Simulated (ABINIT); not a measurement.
# Quasiparticle gap of SiC (F-43m) in ABINIT

Aim: the G0W0 gap of SiC (F-43m) on PBE, step by step.

Main program and level: ABINIT 10.8.3; PBE and many-body steps on it, plane waves.

**Experimental background.**

- Gap 2.39 eV: band gap at cryogenic temperature; bulk crystal (literature value) (quoted in “Silicon carbide diodes for neutron detection”, 2020, arxiv:2009.14696).

- Gap 2.4 eV: Tauc optical (indirect) gap of annealed polycrystalline 3C-SiC; UV-VIS spectroscopic ellipsometry, Tauc analysis; film (CVD ultrathin polycrystalline film, annealed, about 5 nm grains) (“On-Demand CMOS-Compatible Fabrication of Ultrathin Self-Aligned SiC Nanowire Arrays”, 2018, pmc:6267454).

### 1. Starting point

It takes space group F-43m (No. 216, cubic). The conventional cell has a = 4.358 Å, b = 4.358 Å, c = 4.358 Å, α = 90.00°, β = 90.00°, γ = 90.00°. Si has 4 C at 1.89 Å nearest. C has 4 Si at 1.89 Å nearest. Farther neighbours are not listed.

The cell and positions come from the Crystallography Open Database and are kept as given unless a step says otherwise.

### 2. Ground state

This step: ABINIT 10.8.3; DFT, PBE, plane waves, norm-conserving pseudopotentials.

The ground-state density comes first.

run.abi reads:

```
acell 3*1.0 Angstrom
rprim 
  -0.000000000000 2.179000000000 2.179000000000
  2.179000000000 0.000000000000 2.179000000000
  2.179000000000 2.179000000000 -0.000000000000
ntypat 2
znucl 14 6
natom 2
typat 1 2
xred 
  0.000000000000 0.000000000000 0.000000000000
  0.250000000000 0.250000000000 0.250000000000
pp_dirpath "pseudos"
pseudos "Si.upf, C.upf"
ecut 37
ngkpt 8 8 8
nshiftk 1
shiftk 0 0 0
kptopt 1
chksymbreak 0
nband 9
occopt 1
tolvrs 1e-10
nstep 60
prtwf 0
optforces 0
optstress 0
indata_prefix "in"
outdata_prefix "out"
tmpdata_prefix "tmp"
```

Launch:

```console
OMP_NUM_THREADS=1 mpirun -n 4 abinit run.abi > log
```

Numbers of over 12 decimals in the logs are rounded to 6 here.

The log of the run:

```text
.Version 10.8.3 of ABINIT. v10.8.2 released Aug 2026.

 Symmetries : space group F-4 3 m (#216); Bravais cF (face-center cubic)
================================================================================
 Values of the parameters that define the memory need of the present run
     intxc =       0    ionmov =       0      iscf =       7    lmnmax =       6
     lnmax =       6     mgfft =      32  mpssoang =       3    mqgrid =    3001
     natom =       2  nloc_mem =       1    nspden =       1   nspinor =       1
    nsppol =       1      nsym =      24    n1xccc =    2501    ntypat =       2
    occopt =       1   xclevel =       2
-    mband =           9        mffmem =           1         mkmem =           8
       mpw =        1514          nfft =       32768          nkpt =          29
================================================================================
  Rough estimation (10% accuracy) of disk space for files :
================================================================================

--------------------------------------------------------------------------------
------------- Echo of variables that govern the present computation ------------
--------------------------------------------------------------------------------
 -outvars: echo values of preprocessed input variables --------
            acell      1.8897261259E+00  1.8897261259E+00  1.8897261259E+00 Bohr

      chksymbreak           0
             ecut      3.70000000E+01 Hartree
-          fftalg         312

              ixc     -101130
              kpt      0.00000000E+00  0.00000000E+00  0.00000000E+00
                       1.25000000E-01  0.00000000E+00  0.00000000E+00
                       2.50000000E-01  0.00000000E+00  0.00000000E+00
                       3.75000000E-01  0.00000000E+00  0.00000000E+00
                       5.00000000E-01  0.00000000E+00  0.00000000E+00
                       1.25000000E-01  1.25000000E-01  0.00000000E+00
                       2.50000000E-01  1.25000000E-01  0.00000000E+00
                       3.75000000E-01  1.25000000E-01  0.00000000E+00
                       5.00000000E-01  1.25000000E-01  0.00000000E+00
   [... 18 further rows ...]
                      -3.75000000E-01  5.00000000E-01  1.25000000E-01
                      -2.50000000E-01  5.00000000E-01  2.50000000E-01
         kptrlatt        8    0    0      0    8    0      0    0    8
          kptrlen      4.65866071E+01
P           mkmem           8
            natom           2
            nband           9
            ngfft          32      32      32
             nkpt          29
            nstep          60
             nsym          24
           ntypat           2
              occ      2.000000  2.000000  2.000000  2.000000  0.000000  0.000000
[...]
optforces           0
        optstress           0
            prtwf           0
            rprim     -0.0000000000E+00  2.1790000000E+00  2.1790000000E+00
[...]
spgroup         216

           tolvrs      1.00000000E-10

             xred      0.0000000000E+00  0.0000000000E+00  0.0000000000E+00
[...]
znucl       14.00000    6.00000

================================================================================

 chkinp: Checking input parameters for consistency.

================================================================================
== DATASET  1 ==================================================================
-   mpi_nproc: 4, omp_nthreads: 1 (-1 if OMP is not activated)

--- !DatasetInfo
iteration_state: {dtset: 1, }
dimensions: {natom: 2, nkpt: 29, mband: 9, nsppol: 1, nspinor: 1, nspden: 1, mpw: 1514, }
cutoff_energies: {ecut:  37.0, pawecutdg:  -1.0, }
electrons: {nelect:   8.00000000E+00, charge:   0.00000000E+00, occopt:   1.00000000E+00, tsmear:   1.00000000E-02, }

 Real(R)+Recip(G) space primitive vectors, cartesian coordinates (Bohr,Bohr^-1):
 R(1)=  0.0000000  4.1177132  4.1177132  G(1)= -0.1214266  0.1214266  0.1214266
 R(2)=  4.1177132  0.0000000  4.1177132  G(2)=  0.1214266 -0.1214266  0.1214266
 R(3)=  4.1177132  4.1177132  0.0000000  G(3)=  0.1214266  0.1214266 -0.1214266
 Unit cell volume ucvol=  1.3963629E+02 bohr^3
 Angles (23,13,12)=  6.00000000E+01  6.00000000E+01  6.00000000E+01 degrees

 getcut: wavevector=  0.0000  0.0000  0.0000  ngfft=  32  32  32
         ecut(hartree)=     37.000   => boxcut(ratio)=   2.00684

--- Pseudopotential description ------------------------------------------------
- Si Generated using ONCVPSP code by D. R. Hamann
- 14.00000   4.00000  171031                  znucl, zion, pspdat
12 -101130 2 -1 1510                          pspcod,pspxc,lmax,lloc,mmax
     nproj     2     2     2
  pspatm : epsatm=    9.34321561
         --- l  ekb(1:nproj) -->
[...]
pspatm: atomic psp has been read  and splines computed

- C Generated using ONCVPSP code by D. R. Hamann
-  6.00000   4.00000  171031                  znucl, zion, pspdat
12 -101130 1 -1 1248                          pspcod,pspxc,lmax,lloc,mmax
     nproj     2     2     0
  pspatm : epsatm=    4.31346680
         --- l  ekb(1:nproj) -->
[...]
1   -4.199961   -0.877517
 pspatm: atomic psp has been read  and splines computed

   1.09253459E+02                                ecore*ucvol(ha*bohr**3)
--------------------------------------------------------------------------------

_setup2: Arith. and geom. avg. npw (full set) are    1500.803    1500.779

================================================================================

--- !BeginCycle
iteration_state: {dtset: 1, }
solver: {iscf: 7, nstep: 60, nline: 4, wfoptalg: 0, }
tolerances: {tolvrs: 1.00E-10, }

     iter   Etot(hartree)      deltaE(h)  residm     vres2
 ETOT  1  -10.168909568532    -1.017E+01 1.492E-01 3.560E+02
 ETOT  2  -10.231491617092    -6.258E-02 4.611E-03 1.493E+02
 ETOT  3  -10.269767516249    -3.828E-02 1.428E-01 1.358E-01
 ETOT  4  -10.269786963279    -1.945E-05 4.462E-02 3.686E-03
 ETOT  5  -10.269787210627    -2.473E-07 7.191E-05 1.612E-04
 ETOT  6  -10.269787226936    -1.631E-08 1.202E-03 9.974E-07
 ETOT  7  -10.269787227057    -1.216E-10 5.882E-03 9.720E-09
 ETOT  8  -10.269787227058    -9.273E-13 2.099E-03 2.203E-10
 ETOT  9  -10.269787227058    -6.573E-14 3.861E-03 3.480E-12

 At SCF step    9       vres2   =  3.48E-12 < tolvrs=  1.00E-10 =>converged.

--- !ResultsGS
iteration_state: {dtset: 1, }
comment   : Summary of ground state results
lattice_vectors:
- [ -0.0000000,   4.1177132,   4.1177132, ]
- [  4.1177132,   0.0000000,   4.1177132, ]
- [  4.1177132,   4.1177132,  -0.0000000, ]
lattice_lengths: [   5.82333,    5.82333,    5.82333, ]
lattice_angles: [ 60.000,  60.000,  60.000, ] # degrees, (23, 13, 12)
lattice_volume:   1.3963629E+02
convergence: {deltae: -6.573E-14, res2:  3.480E-12, residm:  3.861E-03, diffor:  0.000E+00, }
etotal    :  -1.02697872E+01
entropy   :   0.00000000E+00
fermie    :   2.51183540E-01
cartesian_stress_tensor: null
pressure_GPa: null
xred      :
- [  0.0000E+00,   0.0000E+00,   0.0000E+00, Si]
- [  2.5000E-01,   2.5000E-01,   2.5000E-01,  C]
cartesian_forces: null
force_length_stats: {min: null, max: null, mean: null, }

 Integrated electronic density in atomic spheres:
 ------------------------------------------------
 Atom  Sphere_radius  Integrated_density
    1        2.00000          1.92719290
    2        2.00000          4.23371404
================================================================================

 ----iterations are completed or convergence reached----

 Mean square residual over all n,k,spin=   14.795E-06; max=  38.608E-04
 reduced coordinates (array xred) for    2 atoms
       0.000000000000      0.000000000000      0.000000000000
       0.250000000000      0.250000000000      0.250000000000
 rms dE/dt=  0.0000E+00; max dE/dt=  0.0000E+00; dE/dt below (all hartree)
    1       0.000000000000      0.000000000000      0.000000000000
    2       0.000000000000      0.000000000000      0.000000000000

 cartesian coordinates (angstrom) at end:
    1      0.000000     0.000000     0.000000
    2      1.089500     1.089500     1.089500
 length scales=  1.889726125908  1.889726125908  1.889726125908 bohr
              =  1.000000000000  1.000000000000  1.000000000000 angstroms
 prteigrs : about to open file out_EIG
 Fermi (or HOMO) energy (hartree) =   0.25118   Average Vxc (hartree)=  -0.41495
 Eigenvalues (hartree) for nkpt=  29  k points:
 kpt#   1, nband=  9, wtk=  0.00195, kpt=  0.0000  0.0000  0.0000 (reduced coord)
  -0.31511    0.25118    0.25118    0.25118    0.47989    0.51987    0.51987    0.51987
   0.78510
 prteigrs : prtvol=0 or 1, do not print more k-points.

--- !EnergyTerms
iteration_state     : {dtset: 1, }
comment             : Components of total free energy in Hartree
kinetic             :  5.89032805913899E+00
hartree             :  1.16700143504614E+00
xc                  : -3.77898474893223E+00
Ewald energy        : -1.04656108775139E+01
psp_core            :  7.82414532507906E-01
local_psp           : -4.12559242220300E+00
non_local_psp       :  2.60656794897949E-01
total_energy        : -1.02697872270581E+01
total_energy_eV     : -2.79455146899521E+02
band_energy         :  2.75566795094553E-01

== END DATASET(S) ==============================================================
================================================================================

 -outvars: echo values of variables after computation  --------
           etotal     -1.0269787227E+01
            nband           9
             nkpt          29
          spgroup         216
 [... the other variables as echoed above ...]

 Calculation completed.
```

The job ended after 4.8 s (4 MPI ranks of Intel Xeon Platinum 8375C at 2.90GHz (Ice Lake), shared host; peak memory 0.28 GiB).

Numbers from this step:

```yaml
total_energy: -279.4551 eV
gap: 1.361 eV
k_of_the_valence_top: 0, 0, 0
k_of_the_conduction_bottom: 0.5, 0.5, 0
least_direct_gap: 4.553 eV
```

The gap is indirect, with the least direct gap 3.19 eV higher.

(Continued in part 2 of 3.)

[Paths, hosts, dates, memory and timing lines, banners, echoed tables and standing remarks are left out of the program output.]

[Logs are printed without paths, hosts, clocks, repeated set-up lines and the standing remarks that a program may print on its own settings, such as how far it seeks lower states.]

[Runs of the session that timed out or met a known fault of the program may be left out.]

[Hosts, paths, dates, database ids (printed as entryN), source tags and the programs' standing remarks are cut or masked in the printed files.]

[G0W0 gaps are taken among the corrected bands and points alone; a level outside them can change the order at an edge.]

[Where the unnamed code stands beside ABINIT at settings called matched, ABINIT's density can come from a denser mesh and the files from another edition; pairs whose starting gaps differed by over 0.03 eV were left out, so agreement reads better than it is.]
